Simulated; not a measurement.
**PrPt3: unfolded bands**

How much of the parent's band structure survives the superstructure in PrPt3? Spin–orbit coupling is left out of the bands unless a step names it.

Program: an electronic-structure code. Level of theory: DFT, LDA+U, plane-wave PAW, default files, scalar-relativistic, in the first sound run; inputs show where later runs differ. Results are calculated unless marked as measured.

In doubt: a part-filled 4f shell, where there is one, can sit in one of many states, so energies may not be the lowest and differences between runs may mislead; derivatives with an open 4f shell can jump between states, which bears on forces and vibrations.

## 1. The starting structure

It takes space group Pm-3m (No. 221, cubic). Conventional cell: a = 4.198 Å, b = 4.198 Å, c = 4.198 Å, α = 90.00°, β = 90.00°, γ = 90.00°. Nearest to Pt lie 8 Pt at 2.97 Å and 4 Pr at 2.97 Å. Pr has 12 Pt at 2.97 Å nearest. Farther neighbours are not listed.

## 2. Unfolding onto the small cell

The supercell folds the bands of 4 small cells together. Projecting each state on the small cell's wave vectors undoes that and gives the initial-state part of what angle-resolved photoemission maps, without matrix elements.

Input file input.yaml:

```yaml
crystal:
  lattice:
    - [4.19792775, 0.0, 0.0]
    - [0.0, 4.19792775, 0.0]
    - [0.0, 0.0, 4.19792775]
  atoms:
    - { symbol: Pt, position: [0.5, 0.0, 0.5] }
    - { symbol: Pt, position: [0.5, 0.5, 0.0] }
    - { symbol: Pt, position: [0.0, 0.5, 0.5] }
    - { symbol: Pr, position: [0.0, 0.0, 0.0], spin: 2.0 }
magnetization:
  spin_polarized: true
kpoints:
  mp_grid: { grid: [8, 8, 8] }
  band_path:
    path:
      - [[0.0, 0.0, 0.0], [0.0, 0.5, 0.0], [0.5, 0.5, 0.0], [0.0, 0.0, 0.0], [0.5, 0.5, 0.5], [0.0, 0.5, 0.0]]
      - [[0.5, 0.5, 0.5], [0.5, 0.5, 0.0]]
    npoints: 8
scf:
  occupations: { method: fermi_dirac, width: 0.05 }
  n_extra_bands: 10
hamiltonian:
  xc: lda
  pseudopotentials: { kind: paw }
  hubbard: [{ species: Pr, l: f, u_eff: 6 }]
output:
  forces: true
  stress: true
  dos:
    projected: true
    de: 0.05
    e_range: [-30, 12]
    nscf_kmesh: { grid: [12, 12, 12] }
  fatbands: true
  eigenstates:
    kpoints:
      - [0.0, 0.0, 0.0]
      - [0.0, 0.08333333, 0.0]
      - [0.0, 0.16666667, 0.0]
      - [0.0, 0.25, 0.0]
      - [0.0, 0.33333333, 0.0]
      - [0.0, 0.41666667, 0.0]
      # [... 44 more points ...]
      - [0.16666667, 0.0, 0.0]
      - [0.08333333, 0.0, 0.0]
    e_range: [-9.0, 4.0]
    unfold: { supercell_matrix: [[-1, 1, 1], [1, -1, 1], [1, 1, -1]] }
```

Command:

```console
$ dft run input.yaml --threads 4 --pin off --max-ram 10240MiB --backend cpu --events-out ev --progress --plain --runs-dir out
```

Numbers of over 12 decimals in the logs are rounded to 6 here.

What it wrote:

```text
Warning: where an SCF of this run starts from atoms to list the orders of its open shells and the search before its SCF finds no orbital order (open_shell_order_search_failed says so), Pr (site 3, from 0) starts with 2.02 μB on its 4f shell, in the place of the 2.00 μB that the deck gives it: an open f shell starts with all that it can hold by Hund's first rule; where the search gives an order, the given moment's sign is kept, and its size can only select the number of f electrons. To start from spheres of the given moment, type scf.initial_density.shell_occupations: []
Pt: projections on atomic orbitals take those of the free atom [Kr 4d10 4f14] 5s2 5p6 5d9 6s1, of charge +0.00 (hamiltonian.pseudopotentials.projection_atoms); the dataset's partial waves leave at most 9.1e-5 of an orbital's norm unspanned inside its sphere
Pr: projections on atomic orbitals take those of the free atom [Kr 4d10] 4f3 5s2 5p6 5d0 6s2, of charge +0.00 (hamiltonian.pseudopotentials.projection_atoms); the dataset's partial waves leave at most 1.4e-3 of an orbital's norm unspanned inside its sphere
scf.n_extra_bands = 10 over 34 filled bands (N_el = 67.0): the run solves 44 bands
Engine: dft, x86_64-unknown-linux-gnu
Pseudopotentials: kind: paw
Pseudopotential: Pt, paw, valence charge 18, recommended cutoff 420 eV (normal), Pt.paw
Pseudopotential: Pr, paw, valence charge 13, recommended cutoff 420 eV (normal), Pr.paw
Functional definition: SPW92
  exchange = slater_x
  correlation = pw_c
Crystal: 4 atoms, lattice volume = 73.978 Å³
Basis set: ecut = 420 eV, 1419 PW (Γ)
Bands: 48, of which v1, the nominal top of the filled ones, is band 34 counted from 1 (33 counted from 0)
Symmetry: 48 space group operations
Space group: Pm-3m (ITA 221), of the structure as read, at distance tolerance 4.2e-5 Å
Magnetic group: BNS 221.92 (UNI 1594), of the structure as read, at distance tolerance 4.2e-5 Å
k-points: 35 of 512
Non-local potential: Pt, projectors of the file, l = 0: 3, l = 1: 2, l = 2: 2, l = 3: 1
Non-local potential: Pr, projectors of the file, l = 0: 3, l = 1: 2, l = 2: 2, l = 3: 3
PAW form: soft (Blöchl's): semilocal exchange-correlation on the pseudo side does not see the compensation charge
PAW frozen core: Pt, regenerated for the run's functional, and the local potential with it (the file was generated under x = pbe(κ = 0.804, μ = 0.219515), c = pbe(β = 0.066725))
PAW frozen core: Pr, regenerated for the run's functional, and the local potential with it (the file was generated under x = pbe(κ = 0.804, μ = 0.219515), c = pbe(β = 0.066725))
PAW one-centre angular grid: Pt, 590 points (default); XC on 64 Gauss nodes
PAW one-centre angular grid: Pr, 590 points (default); XC on 64 Gauss nodes
Initial density: superposition of atomic densities (chi_scale 0.1, normalization cell, long waves kept (reshape's long-wave potential 0.00 eV rms))
Initial wavefunctions: pseudopotential atomic-orbital guess
Functional: x = slater, c = lda
SCF iter   1: F=—  HF=-43500.033513 eV  |F-HF|=—  |Δ(HF+E_count)|=         —  Δρ=1.16e-1 (↑1.16e-1 ↓1.15e-1)  dr2=7.87e1  dr2_m=3.48e-1  M=2.108 μB ∫|m|=2.136 μB  β_m=0.30  ethr=3.10e-3  ⟨swp⟩=5.6  Hψ=11104  notcnv=0  defer=15
preconditioner: auto → Kerker (q_TF=auto, 2.684 Å⁻¹)  [metal: Δε(μ)=0.047 eV  Ē_g=8.782 eV  σ=0.050 eV  W_gap=0.23  n_scr=26 (ndim 8)  ℏωp=27.6 eV  f_vac=0.000  D(μ)=2.14/eV (n_scr^D=18)]
spin=Collinear: Kerker preconditioning applied to the charge; magnetization (m = ρ↑ − ρ↓) channel mixes plain (no charge-response kernel on spin).
SCF iter   2: F=—  HF=-43490.228698 eV  |F-HF|=—  |Δ(HF+E_count)|=    9.80e0  Δρ=4.12e-2 (↑4.12e-2 ↓4.11e-2)  dr2=8.70e0  dr2_m=1.80e-1  M=2.007 μB ∫|m|=2.033 μB  β_m=0.37  ethr=3.10e-3  ⟨swp⟩=2.3  Hψ=6953  notcnv=0  defer=2
SCF iter   3: F=—  HF=-43488.884757 eV  |F-HF|=—  |Δ(HF+E_count)|=    1.34e0  Δρ=1.43e-2 (↑1.43e-2 ↓1.38e-2)  dr2=8.33e-1  dr2_m=5.05e-2  M=2.038 μB ∫|m|=2.049 μB  β_m=0.60  ethr=3.10e-3  ⟨swp⟩=2.7  Hψ=5819  notcnv=0
SCF iter   4: F=—  HF=-43488.732404 eV  |F-HF|=—  |Δ(HF+E_count)|=   1.52e-1  Δρ=4.47e-3 (↑4.34e-3 ↓4.47e-3)  dr2=7.31e-2  dr2_m=5.27e-4  M=2.025 μB ∫|m|=2.042 μB  β_m=0.69  ethr=1.24e-3  ⟨swp⟩=2.9  Hψ=5628  notcnv=0
SCF iter   5: F=—  HF=-43488.725720 eV  |F-HF|=—  |Δ(HF+E_count)|=   6.68e-3  Δρ=1.78e-3 (↑1.78e-3 ↓1.30e-3)  dr2=1.85e-2  dr2_m=1.53e-4  M=2.031 μB ∫|m|=2.074 μB  β_m=0.85  ethr=1.09e-4  ⟨swp⟩=2.1  Hψ=5831  notcnv=0
SCF iter   6: F=—  HF=-43488.723644 eV  |F-HF|=—  |Δ(HF+E_count)|=   2.08e-3  Δρ=7.43e-4 (↑7.43e-4 ↓6.62e-4)  dr2=4.45e-3  dr2_m=2.47e-5  M=2.024 μB ∫|m|=2.092 μB  β_m=0.86  ethr=2.76e-5  ⟨swp⟩=1.5  Hψ=3627  notcnv=0
SCF iter   7: F=—  HF=-43488.724056 eV  |F-HF|=—  |Δ(HF+E_count)|=   4.12e-4  Δρ=4.22e-4 (↑4.22e-4 ↓3.27e-4)  dr2=1.06e-3  dr2_m=6.23e-6  M=2.019 μB ∫|m|=2.104 μB  β_m=0.93  ethr=6.64e-6  ⟨swp⟩=1.6  Hψ=3564  notcnv=0
SCF iter   8: F=—  HF=-43488.723817 eV  |F-HF|=—  |Δ(HF+E_count)|=   2.39e-4  Δρ=1.51e-4 (↑1.33e-4 ↓1.51e-4)  dr2=1.36e-4  dr2_m=1.10e-6  M=2.015 μB ∫|m|=2.106 μB  β_m=0.96  ethr=1.59e-6  ⟨swp⟩=2.0  Hψ=4242  notcnv=0
SCF iter   9: F=—  HF=-43488.723763 eV  |F-HF|=—  |Δ(HF+E_count)|=   5.36e-5  Δρ=8.36e-5 (↑8.36e-5 ↓8.14e-5)  dr2=5.05e-5  dr2_m=1.63e-7  M=2.015 μB ∫|m|=2.105 μB  β_m=0.98  ethr=2.03e-7  ⟨swp⟩=1.2  Hψ=3475  notcnv=0
Bands: 44, of which v1, the nominal top of the filled ones, is band 34 counted from 1 (33 counted from 0)
Symmetry: 16 space group operations
k-points: 75 of 512
Initial density: handed on by an earlier stage of this run
SCF iter   1: F=—  HF=-43488.741452 eV  |F-HF|=—  |Δ(HF+E_count)|=         —  Δρ=2.33e-2 (↑2.33e-2 ↓6.20e-4)  dr2=6.27e-2  dr2_m=9.49e-2  M=2.028 μB ∫|m|=2.106 μB  ethr=1.49e-6  ⟨swp⟩=7.5  Hψ=34472  notcnv=0  defer=41
iteration 1: the SCF starts in the orbital order of the open f shells that the search before it chose, by its bands or by converging an SCF in each of two, with that order's moments; no other order was found more than 0.2 meV higher (one found slightly lower counts as degenerate)
preconditioner: auto → Kerker (q_TF=auto, 2.684 Å⁻¹)  [metal: Δε(μ)=0.005 eV  Ē_g=8.104 eV  σ=0.050 eV  W_gap=0.02  n_scr=26 (ndim 8)  ℏωp=27.6 eV  f_vac=0.000  D(μ)=2.88/eV (n_scr^D=26)]
spin=Collinear: Kerker preconditioning applied to the charge; magnetization (m = ρ↑ − ρ↓) channel mixes plain (no charge-response kernel on spin).
[...]
SCF iter   4: F=—  HF=-43488.745554 eV  |F-HF|=—  |Δ(HF+E_count)|=   2.11e-4  Δρ=3.47e-4 (↑2.17e-4 ↓3.47e-4)  dr2=1.37e-4  dr2_m=1.16e-5  M=2.033 μB ∫|m|=2.097 μB  β_m=0.64  ethr=1.45e-6  ⟨swp⟩=2.1  Hψ=11140  notcnv=0
SCF iter   5: F=—  HF=-43488.745519 eV  |F-HF|=—  |Δ(HF+E_count)|=   3.50e-5  Δρ=7.61e-5 (↑7.61e-5 ↓5.67e-5)  dr2=9.63e-6  dr2_m=1.00e-6  M=2.034 μB ∫|m|=2.095 μB  β_m=0.82  ethr=2.05e-7  ⟨swp⟩=2.2  Hψ=9327  notcnv=0
SCF iter   6: F=—  HF=-43488.745523 eV  |F-HF|=—  |Δ(HF+E_count)|=   4.76e-6  Δρ=4.59e-5 (↑4.59e-5 ↓1.70e-5)  dr2=1.37e-6  dr2_m=3.01e-7  M=2.034 μB ∫|m|=2.094 μB  β_m=0.91  ethr=1.44e-8  ⟨swp⟩=2.0  Hψ=9870  notcnv=0
SCF iter   7: F=—  HF=-43488.745526 eV  |F-HF|=—  |Δ(HF+E_count)|=   3.11e-6  Δρ=2.29e-5 (↑2.29e-5 ↓1.55e-5)  dr2=9.34e-7  dr2_m=6.23e-8  M=2.034 μB ∫|m|=2.094 μB  β_m=0.94  ethr=2.04e-9  ⟨swp⟩=2.0  Hψ=10325  notcnv=0
SCF iter   8: F=—  HF=-43488.745527 eV  |F-HF|=—  |Δ(HF+E_count)|=   5.92e-7  Δρ=9.38e-6 (↑9.38e-6 ↓8.87e-6)  dr2=1.94e-7  dr2_m=1.93e-8  M=2.034 μB ∫|m|=2.094 μB  β_m=0.97  ethr=1.39e-9  ⟨swp⟩=2.0  Hψ=9829  notcnv=0
SCF iter   9: F=-43488.745527 eV  HF=-43488.745527 eV  |F-HF|=9.50e-9  |Δ(HF+E_count)|=   2.17e-7  Δρ=3.23e-6 (↑3.23e-6 ↓2.03e-6)  dr2=2.05e-8  dr2_m=1.02e-9  M=2.034 μB ∫|m|=2.094 μB  ethr=1.49e-10  ⟨swp⟩=5.2  Hψ=23970  notcnv=0
SCF 1 converged in 9 iterations: F = -43488.745527 eV  dr2 = 2.05e-8
  greatest PAW one-centre occupation: 1.000 electrons in one spin orbital (limit 2), on the Pt atom at site 1 (counted from 0), in its partial waves of l = 0
Symmetry: 8 space group operations
k-points: 105 of 512
Initial density: read from a saved state, or passed on in memory by an earlier SCF of this step, an earlier step, the calling program or the single point that the run made first
Starting moments: Σ|m| = 2 μB on 1 of 4 sites; this step starts from the density that it was given
iter 1 solved again at ethr=3.68e-11 eV; its pass at ethr=1.49e-6 eV (dr2=2.46e-8 eV) is discarded
SCF iter   1: F=—  HF=-43488.745527 eV  |F-HF|=—  |Δ(HF+E_count)|=         —  Δρ=3.23e-6 (↑3.23e-6 ↓2.03e-6)  dr2=2.05e-8  dr2_m=1.02e-9  M=2.034 μB ∫|m|=2.094 μB  ethr=3.68e-11  ⟨swp⟩=1.8  Hψ=86809  notcnv=0
preconditioner: auto → Kerker (q_TF=auto, 2.684 Å⁻¹)  [metal: Δε(μ)=0.007 eV  Ē_g=8.249 eV  σ=0.050 eV  W_gap=0.04  n_scr=26 (ndim 8)  ℏωp=27.6 eV  f_vac=0.000  D(μ)=3.13/eV (n_scr^D=26)]
spin=Collinear: Kerker preconditioning applied to the charge; magnetization (m = ρ↑ − ρ↓) channel mixes plain (no charge-response kernel on spin).
SCF iter   2: F=—  HF=-43488.745519 eV  |F-HF|=—  |Δ(HF+E_count)|=   7.86e-6  Δρ=4.15e-5 (↑3.28e-5 ↓4.15e-5)  dr2=1.80e-6  dr2_m=5.10e-8  M=2.034 μB ∫|m|=2.094 μB  ethr=1.49e-6  ⟨swp⟩=1.0  Hψ=26106  notcnv=0
SCF iter   3: F=-43488.745527 eV  HF=-43488.745527 eV  |F-HF|=1.74e-8  |Δ(HF+E_count)|=   7.86e-6  Δρ=2.21e-6 (↑2.21e-6 ↓2.14e-6)  dr2=2.05e-8  dr2_m=3.85e-10  M=2.034 μB ∫|m|=2.094 μB  ethr=1.49e-10  ⟨swp⟩=1.8  Hψ=19817  notcnv=0
an SCF along what the orbitals of the run's state read of its open shells (or to have them read: on a GPU, or by another smearing), with 40 of the crystal's symmetry operations given up (105 k-points in place of 35), reached no lower state that the run goes on to. This is no proof of a minimum
NSCF: frozen V_eff on 50 k-points
NSCF: frozen V_eff on 196 k-points
[...]
SCF converged after 18 iterations (9 of them in the search for the orbital order of the open f shells)
Magnetization: 2.0341 μB (34.5171 up, 32.4829 down)
Absolute magnetization: 2.0927 μB (∫|ρ↑−ρ↓|, with the PAW one-centre terms)
Spin contamination: 0.0689 ħ² per cell (⟨S²⟩ above its minimum at these occupations)
Per-site moments (μB) at R_I (Å): [(-0.00373549, 1.224458), (0.000488562, 1.224458), (-0.00373549, 1.224458), (1.957685, 1.224458)]
Free energy (F): -43488.745527 eV
Harris-Foulkes:  -43488.745527 eV  (|F-HF|=9.50e-9)
Internal energy: -43488.720112 eV  (E = F + TS)
E sigma→0 (E₀):  -43488.732820 eV
Entropy (-TS):   -0.025415 eV (-6.354 meV/atom)
Fermi energy:    19.026748 eV
--- Per-component energies (eV) ---
  E_band       = -520.040092
  E_kinetic    = 2266.990694
  E_local      = -5668.828745  (includes V_loc(G=0)·N_el)
  E_nonlocal   = 682.322433
  E_hartree    = 2125.262374
  E_xc         = -1006.258758
  E_vxc        = -1157.235080  (∫ρ·V_xc dr)
  E_hubbard    = 0.575883  (on-site DFT+U / exact-exchange correction)
  E_vhub       = -5.361892  (the Hubbard potential's part of the band-sum identity)
  E_paw        = -32993.481100  (= ΣΔE_a)
  E_vpaw       = -888.453821  (= ΣTr[D̂ρ^β])
  E_aug_tail   = 0.000501  (compensation charges beyond the density's cutoff)
  E_ewald      = -8897.265495
  E_core_change = 1.962101  (= ΣΔE_core)
  E_smearing   = -0.025415  (= −TS)
  E_closure    = 0.000000  (closes the sum)
  Σ components = -43488.745527   (vs F -43488.745527, Δ=0.00e0)
--- Forces (eV/Å), atoms counted from 1 ---
  atom   1  Pt    -0.00000000    -0.00000000     0.00000000
  atom   2  Pt     0.00000000     0.00000000     0.00000000
  atom   3  Pt     0.00000000     0.00000000     0.00000000
  atom   4  Pr    -0.00000000     0.00000000     0.00000000
  max |Σ_I F_I| component: 1.45e-28 eV/Å
--- Stress (GPa, compression-positive) ---
       -9.073207       0.000000       0.000000
        0.000000      -9.073207       0.000000
        0.000000       0.000000      -8.965198
  P = ⅓ Tr σ = -9.0372 GPa (-90.372 kbar)
--- Band table (eV; the first three rows and the last of 150) ---
  k-point 0 ↑: bands = [... 30 lower, 18.8216, 19.2594, 19.2610, 19.2610, 21.8347, 21.9036, 21.9036, 22.0565, ... 6 higher]
  k-point 1 ↑: bands = [... 30 lower, 18.6837, 18.8368, 18.8368, 19.2598, 20.7171, 21.8368, 21.9587, 21.9587, ... 6 higher]
  k-point 2 ↑: bands = [... 30 lower, 17.9626, 17.9796, 18.3442, 18.9792, 19.2608, 21.8464, 21.8617, 21.8617, ... 6 higher]
  k-point 74 ↓: bands = [... 30 lower, 18.8942, 19.1260, 21.3018, 21.3018, 21.3222, 21.5264, 21.5264, 21.5538, ... 6 higher]
Occupation matrices written to <dir>
```

The job ended after 43 s (4 threads of Intel Xeon 6975P-C (Granite Rapids), shared host; peak memory 2 GiB).

Reading the cycles: dr2 is the Hartree energy of the density residual (eV), the measure of convergence; HF is the Harris–Foulkes estimate of the energy, which meets the free energy F at convergence.

This step gave:

```
free energy                                    : -43488.7455 eV
energy at zero smearing                        : -43488.7328 eV
smearing term TS                               : 0.02542 eV
Fermi energy                                   : 19.03 eV
magnetization                                  : 2.034 μB
absolute magnetization                         : 2.093 μB
site moments                                   : -0.003735, 4.89e-4, -0.003735, 1.958 μB
symmetry operations                            : 16
pressure                                       : -9.037 GPa
zero of energy                                 : Fermi level
share of occupied states in no projected shell : 0.0064 of the occupied states in the window
DOS at the Fermi level                         : 2.544 states/eV/cell
```

A(k,E), total, spin up over k along the path and E. Zero: Fermi level.

Ten even steps from '0' (0.00 eV⁻¹) to '9' (3.57 eV⁻¹), each cell a mean:
```
221223332222222122134433321134
001120100010010000001253210100
000100000001100000000100001000
000001000000000000000000000000
000000000000000000000000000000
000001431000000000000020012224
001113122100010000000221110021
642142012211102565421101011210
024330002333433100123002211100
144310001222366412566322311200
951000100044433798443343221101
235322222246423222223444356222
001200002321220000010001454200
001230003122111000000111112420
000255553210210000000000100145
000102320000010000001002000022
001000000000001000022230000000
001000000000002000110000000000
010000000000000200200000000000
320000000000000133000000000000
000000000000000000000000000000
000000000000000000000000000000
```
Columns: k along the path (Å⁻¹) from 0 to 6.72 (not evenly spaced); rows upwards: E (eV) from -8.68 to 3.04.

A(k,E), total, spin dn over k along the path and E. Zero: Fermi level.

Values in eV⁻¹, 12 rows by 16 columns, each cell a mean:
```
0.07 0.31 0.49 0.32 0.15 0.26 0.16 0.25 0.08 0.13 0.43 0.92 1.04 0.53 0.40 0.19
0.02 0.09 0.11 0.10 0.13 0.16 0.40 0.06 0.05 0.05 0.08 0.26 0.15 0.15 0.09 0.06
0.03 0.03 0.09 0.48 0.12 0.03 0.03 0.05 0.03 0.02 0.19 0.12 0.09 0.07 0.41 0.57
0.27 0.35 0.68 0.86 0.83 0.30 0.18 0.20 0.22 0.20 0.07 0.65 0.68 0.39 0.17 0.70
1.20 1.26 1.11 0.19 0.83 0.89 0.84 1.13 1.23 1.25 1.07 0.41 0.40 0.52 0.71 0.30
2.13 0.98 0.28 0.20 0.27 1.20 1.44 1.76 2.18 2.16 1.92 1.32 1.17 1.05 0.62 0.21
0.16 0.74 0.14 0.04 0.36 0.86 1.02 0.42 0.13 0.12 0.37 0.61 0.82 1.43 0.89 0.05
0.18 0.60 1.33 0.77 1.09 0.76 0.70 0.42 0.19 0.22 0.25 0.22 0.32 0.52 1.03 0.95
0.14 0.35 0.44 1.06 0.39 0.09 0.11 0.34 0.14 0.13 0.50 0.66 0.57 0.10 0.14 0.88
0.10 0.32 0.05 0.04 0.07 0.02 0.01 0.40 0.08 0.18 0.32 0.10 0.04 0.01 0.04 0.04
0.69 0.06 0.02 0.06 0.03 0.01 0.01 0.02 0.73 0.61 0.02 0.01 0.01 0.01 0.01 0.06
0.05 0.01 0.01 0.01 0.01 0.00 0.00 0.01 0.04 0.04 0.01 0.01 0.00 0.00 0.00 0.01
```
Columns: k along the path (Å⁻¹) from 0 to 6.72 (not evenly spaced); rows upwards: E (eV) from -8.68 to 3.04.

The electronic bands at the labelled points (eV, zero at the Fermi level; # counts the bands kept):

```tsv
point	up #16	up #17	up #18	up #19	down #14	down #15	down #16	down #17
Γ	0.25	0.25	0.25	2.83	0.24	0.25	0.25	3.26
halfway	-0.80	-0.63	-0.03	0.25	-1.01	-0.67	0.01	0.25
X	-1.24	-1.22	-0.62	0.25	-1.65	-1.64	-0.78	0.25
halfway	-1.40	-1.11	-0.91	-0.66	-1.65	-1.28	-1.01	-0.65
M	-1.53	-1.53	-1.37	-1.03	-1.88	-1.68	-1.37	-0.87
halfway	-1.08	-0.91	-0.37	-0.08	-1.35	-0.96	-0.37	-0.01
Γ	0.25	0.25	0.25	2.83	0.24	0.25	0.25	3.26
halfway	-1.30	-1.07	-0.01	0.18	-1.43	-1.42	-0.02	0.32
R	-0.11	-0.11	0.10	2.25	-0.12	-0.12	0.12	2.29
halfway	-1.60	-1.58	-0.62	-0.28	-1.75	-1.72	-0.59	-0.29
X	-1.24	-1.22	-0.62	0.25	-1.65	-1.64	-0.78	0.25
jump to R	-0.11	-0.11	0.10	2.25	-0.12	-0.12	0.12	2.29
halfway	-1.21	-1.21	-0.60	0.50	-1.18	-1.18	-0.60	0.65
M	-1.53	-1.53	-1.37	-1.03	-1.88	-1.68	-1.37	-0.87
```

Of the projections kept (Pt s, Pt d, Pr s, Pr d, Pr f, not projected), the largest for each band there; the rest of the weight can lie on other orbitals:

```tsv
point	up #16	up #17	up #18	up #19	down #14	down #15	down #16	down #17
Γ	Pt d 1.00	Pt d 1.00	Pt d 1.00	Pr f 0.99	Pt d 1.00	Pt d 1.00	Pt d 1.00	not projected 0.71
X	Pt d 0.83	Pt d 0.83	Pt d 0.93	Pt d 1.00	Pt d 0.97	Pt d 0.97	Pt d 0.99	Pt d 1.00
M	Pt d 0.80	Pt d 0.80	Pt d 1.00	Pr d 0.74	Pt d 0.96	Pt d 0.96	Pt d 1.00	Pr d 0.73
Γ	Pt d 1.00	Pt d 1.00	Pt d 1.00	Pr f 0.99	Pt d 1.00	Pt d 1.00	Pt d 1.00	not projected 0.71
R	Pt d 1.00	Pt d 1.00	not projected 0.92	Pt d 0.52	Pt d 1.00	Pt d 1.00	not projected 0.93	Pt d 0.51
X	Pt d 0.83	Pt d 0.83	Pt d 0.93	Pt d 1.00	Pt d 0.97	Pt d 0.97	Pt d 0.99	Pt d 1.00
```

Peaks of A(k,E) at the labelled points: for each region the eleven nearest the zero at most, each over 6 % of that point's highest, and the highest may be left out; weight and spread sum the levels within three half widths or 0.3 eV, so near peaks share levels. Peaks of the spectral function, the first 40 of 53 rows:

```tsv
point	weight on	E (eV)	A (1/eV)	weight near the peak	rms spread of levels (eV)
Γ	total	-7.56	6.104	1.702	0.027
Γ	total	-4.82	1.312	0.357	0.033
Γ	total	-2.94	2.312	0.451	0
Γ	total	-2.44	18.51	4.844	0.015
Γ	total	-0.96	11.35	2.854	0.005
Γ	total	2.88	2.225	0.722	0.076
X	total	-5.42	4.946	1.282	0.022
X	total	-4.82	8.948	2.552	0.036
X	total	-2.94	2.102	0.511	0
X	total	-2.44	1.546	0.384	0.016
X	total	-0.96	1.593	0.383	0.005
X	total	-0.18	2.917	0.666	0.003
X	total	0.26	7.968	2.001	0.002
X	total	2.88	3.572	1.045	0.066
U	total	-3.18	1.607	0.424	0.043
U	total	-2.74	0.883	0.187	0.022
U	total	-2.08	1.117	0.242	0.089
U	total	-1.56	6.626	2.162	0.07
U	total	-0.94	3.094	0.795	0.066
U	total	-0.36	3.222	0.911	0.091
U	total	-0.06	1.091	0.624	0.14
U	total	1.7	0.643	0.158	0.019
U	total	2.74	1.255	0.483	0.12
U	total	3.1	2.898	1.008	0.081
K	total	-3.18	1.607	0.424	0.043
K	total	-2.74	0.883	0.187	0.022
K	total	-2.08	1.117	0.242	0.089
K	total	-1.56	6.626	2.162	0.07
K	total	-0.94	3.094	0.795	0.066
K	total	-0.36	3.222	0.911	0.091
K	total	-0.06	1.091	0.624	0.14
K	total	1.7	0.643	0.158	0.019
K	total	2.74	1.255	0.483	0.12
K	total	3.1	2.898	1.008	0.081
L	total	-5.7	5.684	1.5	0.019
L	total	-4.26	1.882	0.5	0.025
L	total	-3.06	6.32	2	0.095
L	total	-2.86	2.958	2	0.095
L	total	-2.4	6.103	1.5	0.016
L	total	-2.04	4.132	1	0.019
```

[end of part 1 of 3]

[Logs are printed without paths, hosts, clocks, repeated set-up lines and the standing remarks that a program may print on its own settings, such as how far it seeks lower states.]

[Hosts, paths, dates, database ids (printed as entryN), source tags and the programs' standing remarks are cut or masked in the printed files.]

[Maps of the electrostatic potential energy from the program leave out the sawtooth potential of an applied field or a dipole correction, so their vacuum need not be flat; work functions include it.]
